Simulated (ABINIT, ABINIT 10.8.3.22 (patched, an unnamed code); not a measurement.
# A GW chain in ABINIT: LiF (Griceite)

How does a plane-wave GW calculation on LiF (Griceite) run from the first input to the gap?

Main program and level: ABINIT 10.8.3.22 (patched build); LDA and many-body steps on it, plane waves.

Most raw output is cut from this account.

## (1) Set-up

It takes space group Fm-3m (No. 225, cubic). Conventional cell: a = 4.028 Å, b = 4.028 Å, c = 4.028 Å, α = 90.00°, β = 90.00°, γ = 90.00°. Li has 6 F at 2.01 Å nearest. Nearest to F lie 6 Li at 2.01 Å. Farther neighbours and most contacts between anions are not listed.

The cell and positions come from the Crystallography Open Database and are kept as given unless a step says otherwise.

## (2) Ground state

This step: ABINIT 10.8.3.22 (patched build); DFT, LDA, plane waves, norm-conserving pseudopotentials.

The ground-state density comes first.

The input, run.abi:

```
acell 3*1.0 Angstrom
rprim 
  0.000000000000 2.014000000000 2.014000000000
  2.014000000000 0.000000000000 2.014000000000
  2.014000000000 2.014000000000 -0.000000000000
ntypat 2
znucl 3 9
natom 2
typat 1 2
xred 
  0.000000000000 0.000000000000 0.000000000000
  0.500000000000 0.500000000000 0.500000000000
pp_dirpath "pseudos"
pseudos "Li.upf, F.upf"
ecut 36
ngkpt 8 8 8
nshiftk 1
shiftk 0 0 0
kptopt 1
chksymbreak 0
nband 10
occopt 1
tolvrs 1e-10
nstep 60
prtwf 0
optforces 0
optstress 0
indata_prefix "in"
outdata_prefix "out"
tmpdata_prefix "tmp"
```

Run with:

```
$ abinit run.abi > log
```

Run time: 8 s. Hardware: 1 MPI rank of Arm Neoverse V1, shared host; peak memory 0.06 GiB.

This step gave:

```yaml
total_energy: -866.1379 eV
gap: 8.864 eV
k_of_the_valence_top: 0, 0, 0
k_of_the_conduction_bottom: 0, 0, 0
least_direct_gap: 8.864 eV
```

The gap is direct, at Γ.

## (3) Bands along the symmetry lines

Levels along a band path, at the cheap level, show where the edges lie and whether the meshes to come will hold them.

The input, run.abi:

```
acell 3*1.0 Angstrom
rprim 
  0.000000000000 2.014000000000 2.014000000000
  2.014000000000 0.000000000000 2.014000000000
  2.014000000000 2.014000000000 -0.000000000000
ntypat 2
znucl 3 9
natom 2
typat 1 2
xred 
  0.000000000000 0.000000000000 0.000000000000
  0.500000000000 0.500000000000 0.500000000000
pp_dirpath "pseudos"
pseudos "Li.upf, F.upf"
ecut 36
iscf -2
irdden 1
kptopt 0
nkpt 50
kpt 
  0.00000000 0.00000000 0.00000000
  0.06250000 0.00000000 0.06250000
  0.12500000 0.00000000 0.12500000
  0.18750000 0.00000000 0.18750000
  0.25000000 0.00000000 0.25000000
  0.31250000 0.00000000 0.31250000
  0.37500000 0.00000000 0.37500000
  0.43750000 0.00000000 0.43750000
  0.50000000 0.00000000 0.50000000
  0.51562500 0.03125000 0.51562500
  0.53125000 0.06250000 0.53125000
  0.54687500 0.09375000 0.54687500
  0.56250000 0.12500000 0.56250000
  0.57812500 0.15625000 0.57812500
  0.59375000 0.18750000 0.59375000
  0.60937500 0.21875000 0.60937500
  0.62500000 0.25000000 0.62500000
  0.37500000 0.37500000 0.75000000
  0.32812500 0.32812500 0.65625000
  0.28125000 0.28125000 0.56250000
  0.23437500 0.23437500 0.46875000
  0.18750000 0.18750000 0.37500000
  0.14062500 0.14062500 0.28125000
  0.09375000 0.09375000 0.18750000
  0.04687500 0.04687500 0.09375000
  0.00000000 0.00000000 0.00000000
  0.06250000 0.06250000 0.06250000
  0.12500000 0.12500000 0.12500000
  0.18750000 0.18750000 0.18750000
  0.25000000 0.25000000 0.25000000
  0.31250000 0.31250000 0.31250000
  0.37500000 0.37500000 0.37500000
  0.43750000 0.43750000 0.43750000
  0.50000000 0.50000000 0.50000000
  0.50000000 0.46875000 0.53125000
  0.50000000 0.43750000 0.56250000
  0.50000000 0.40625000 0.59375000
  0.50000000 0.37500000 0.62500000
  0.50000000 0.34375000 0.65625000
  0.50000000 0.31250000 0.68750000
  0.50000000 0.28125000 0.71875000
  0.50000000 0.25000000 0.75000000
  0.50000000 0.21875000 0.71875000
  0.50000000 0.18750000 0.68750000
  0.50000000 0.15625000 0.65625000
  0.50000000 0.12500000 0.62500000
  0.50000000 0.09375000 0.59375000
  0.50000000 0.06250000 0.56250000
  0.50000000 0.03125000 0.53125000
  0.50000000 0.00000000 0.50000000
istwfk *1
nband 12
nbdbuf 2
tolwfr 1e-08
nstep 40
prtwf 0
prtvol 0
indata_prefix "in"
outdata_prefix "out"
tmpdata_prefix "tmp"
```

Run with:

```
$ abinit run.abi > log
```

Wall time 6.8 s (1 MPI rank); peak memory 0.06 GiB.

This step gave:

```yaml
gap: 8.863 eV
k_of_the_valence_top: 0.0469, 0.0469, 0.0938
k_of_the_conduction_bottom: 0, 0, 0
least_direct_gap: 8.864 eV
```

The gap is 8.863 eV, −0.001 eV from the run before at this level.

The electronic bands at the labelled points (eV, zero at the top of the highest filled band; v1 is the highest filled band, c1 the lowest empty one):

```tsv
point	v4	v3	v2	v1	c1	c2	c3	c4
Γ	-19.51	0.00	0.00	0.00	8.86	23.50	23.50	23.50
halfway	-19.20	-1.46	-0.52	-0.52	11.14	18.38	19.36	20.19
X	-18.78	-3.09	-1.02	-1.02	14.43	16.10	17.19	19.79
halfway	-18.79	-2.96	-1.21	-0.95	14.44	15.44	17.39	19.62
U	-18.83	-2.57	-1.60	-0.75	14.11	14.52	18.12	19.23
jump to K	-18.83	-2.57	-1.60	-0.75	14.11	14.52	18.12	19.23
halfway	-19.20	-1.53	-0.78	-0.09	10.80	16.57	19.55	19.74
Γ	-19.51	0.00	0.00	0.00	8.86	23.50	23.50	23.50
halfway	-19.30	-1.39	-0.12	-0.12	10.07	17.56	20.13	20.13
L	-19.07	-2.56	-0.23	-0.23	10.43	16.39	18.47	18.47
halfway	-18.94	-2.38	-1.26	-0.49	12.17	15.36	18.53	18.83
W	-18.81	-2.14	-2.14	-0.81	14.67	14.67	17.05	18.95
halfway	-18.80	-2.83	-1.37	-0.92	14.46	15.33	17.13	19.34
X	-18.78	-3.09	-1.02	-1.02	14.43	16.10	17.19	19.79
```

## (4) Empty states on the mesh, 6×6×6 mesh, 57 bands

The sums over transitions need many empty states on a uniform mesh; this step solves for them.

The input, run.abi:

```
acell 3*1.0 Angstrom
rprim 
  0.000000000000 2.014000000000 2.014000000000
  2.014000000000 0.000000000000 2.014000000000
  2.014000000000 2.014000000000 -0.000000000000
ntypat 2
znucl 3 9
natom 2
typat 1 2
xred 
  0.000000000000 0.000000000000 0.000000000000
  0.500000000000 0.500000000000 0.500000000000
pp_dirpath "pseudos"
pseudos "Li.upf, F.upf"
ecut 36
ngkpt 6 6 6
nshiftk 1
shiftk 0 0 0
kptopt 1
chksymbreak 0
iscf -2
irdden 1
istwfk *1
nband 57
nbdbuf 4
tolwfr 1e-09
nstep 60
prtvol 0
indata_prefix "in"
outdata_prefix "out"
tmpdata_prefix "tmp"
```

Run with:

```
$ abinit run.abi > log
```

The job ended after 16 s (1 MPI rank; peak memory 0.07 GiB).

This step gave:

| Quantity | Value |
| --- | --- |
| gap | 8.864 eV |
| k of the valence top | 0, 0, 0 |
| k of the conduction bottom | 0, 0, 0 |
| least direct gap | 8.864 eV |
| k points computed | 16 |
| lowest point of the top converged band, above the valence top | 100.4416 eV |

On this mesh the gap is 8.864 eV.

## (5) Screening, 6×6×6 mesh, 53 bands, screening to 217.7 eV

The RPA dielectric matrix is built and inverted for each q.

This step: RPA screening on LDA, plane waves, norm-conserving pseudopotentials.

Edit run.abi of step 4 so:

```diff
@@ -20,10 +20,11 @@
 chksymbreak 0
-iscf -2
-irdden 1
 istwfk *1
-nband 57
-nbdbuf 4
-tolwfr 1e-09
-nstep 60
-prtvol 0
+occopt 1
+irdwfk 1
+optdriver 3
+nband 53
+ecuteps 8
+inclvkb 2
+awtr 1
+symchi 1
 indata_prefix "in"
```

Run with:

```
$ abinit run.abi > log
```

The job ended after 65 s (1 MPI rank; peak memory 0.26 GiB).

Numbers from this step:

| Property | Result |
| --- | --- |
| ε∞ with local fields, on this mesh, along the program's q direction | 2.023 |
| the same without local fields | 2.135 |
| plasma frequency | 29.05 eV |
| plane waves in the screening matrix | 113 |

Local fields lower ε∞ by 5 %.

## (6) Self-energy, 6×6×6 mesh, 53 bands, screening to 217.7 eV

The self-energy is evaluated for the states that the input lists, and the levels follow from it, in one-shot runs by the linearised quasiparticle equation.

This step: G0W0 on LDA, plane waves, norm-conserving pseudopotentials.

Edit run.abi of step 5 so:

```diff
@@ -23,8 +23,15 @@
 irdwfk 1
-optdriver 3
+optdriver 4
 nband 53
+gwcalctyp 0
+ecutsigx 36
+symsigma 1
+nkptgw 1
+kptgw 
+  0.0000000000 0.0000000000 0.0000000000
+bdgw 
+  3 9
 ecuteps 8
-inclvkb 2
-awtr 1
-symchi 1
+irdscr 1
+ppmodel 1
 indata_prefix "in"
```

Run with:

```
$ abinit run.abi > log
```

Run time: 6.3 s. Hardware: 1 MPI rank; peak memory 0.27 GiB.

Numbers from this step:

```
G0W0 gap on the points computed              : 13.58 eV
starting gap on the mesh                     : 8.864 eV
k of the valence top                         : 0, 0, 0
k of the conduction bottom                   : 0, 0, 0
Z at the valence top                         : 0.825
Z at the conduction bottom                   : 0.888
least direct G0W0 gap on the computed points : 13.58 eV
```

The gap on the mesh goes from 8.86 eV to 13.58 eV, a correction of +4.72 eV.

Limits: finite bands, cutoff and mesh. v1 is the top filled band, c1 the lowest empty one. Levels before and after the correction, in eV, zero at the valence-band top of each column:

```tsv
	conduction bottom	valence top
Kohn-Sham	8.86	0.00
G0W0	13.58	0.00
```

```tsv
	level	energy (eV)
Kohn-Sham	Γ v3-v1	0.000
Kohn-Sham	Γ c1	8.864
Kohn-Sham	Γ c2-c4	23.499
G0W0	Γ v3-v1	0.000
G0W0	Γ c1	13.584
G0W0	Γ c2-c4	29.241
```

## (7) Where the time went

Times are wall times on 1 MPI rank of Arm Neoverse V1, shared host, good to a factor of about two.

```tsv
step	time	share	memory (GiB)
ground state	8 s	8 %	0.06
bands along the symmetry lines	6.8 s	7 %	0.06
empty states on the mesh	16 s	16 %	0.07
screening	65 s	64 %	0.26
self-energy	6.3 s	6 %	0.27
```

## (8) What came out

| Item | Value |
| --- | --- |
| LDA gap | 8.86 eV, indirect (only 1 meV under the direct gap) |
| G0W0 gap on the mesh | 13.58 eV |
| GW settings | 6×6×6 mesh, 53 bands, screening to 217.7 eV, Godby-Needs plasmon pole |
| known limits | not at the basis limit |

In words: G0W0 moves the gap on the mesh from 8.86 eV to 13.58 eV (+4.72 eV), with Z of 0.82 and 0.89 at the edges. Local fields lower the RPA ε∞ on this mesh from 2.13 to 2.02. Only 1 of the mesh's irreducible points was corrected, so a valley elsewhere could overtake. The dearest step here is «screening». Bands and cutoff are finite, so the gap is not at the basis limit. The miss can reach some tenths of an eV and take either sign; the mesh is an error of its own. In the G0W0 run levels were corrected at 1 k point alone, so a gap called «on the mesh» is the least over those, and an edge elsewhere would be missed.

[Paths, hosts, dates, memory and timing lines, banners, echoed tables and standing remarks are left out of the program output.]

[Logs are printed without paths, hosts, clocks, repeated set-up lines and the standing remarks that a program may print on its own settings, such as how far it seeks lower states.]

[Runs of the session that timed out or met a known fault of the program may be left out.]

[Hosts, paths, dates, database ids (printed as entryN), source tags and the programs' standing remarks are cut or masked in the printed files.]

[G0W0 gaps are taken among the corrected bands and points alone; a level outside them can change the order at an edge.]

[Where the unnamed code stands beside ABINIT at settings called matched, ABINIT's density can come from a denser mesh and the files from another edition; pairs whose starting gaps differed by over 0.03 eV were left out, so agreement reads better than it is.]
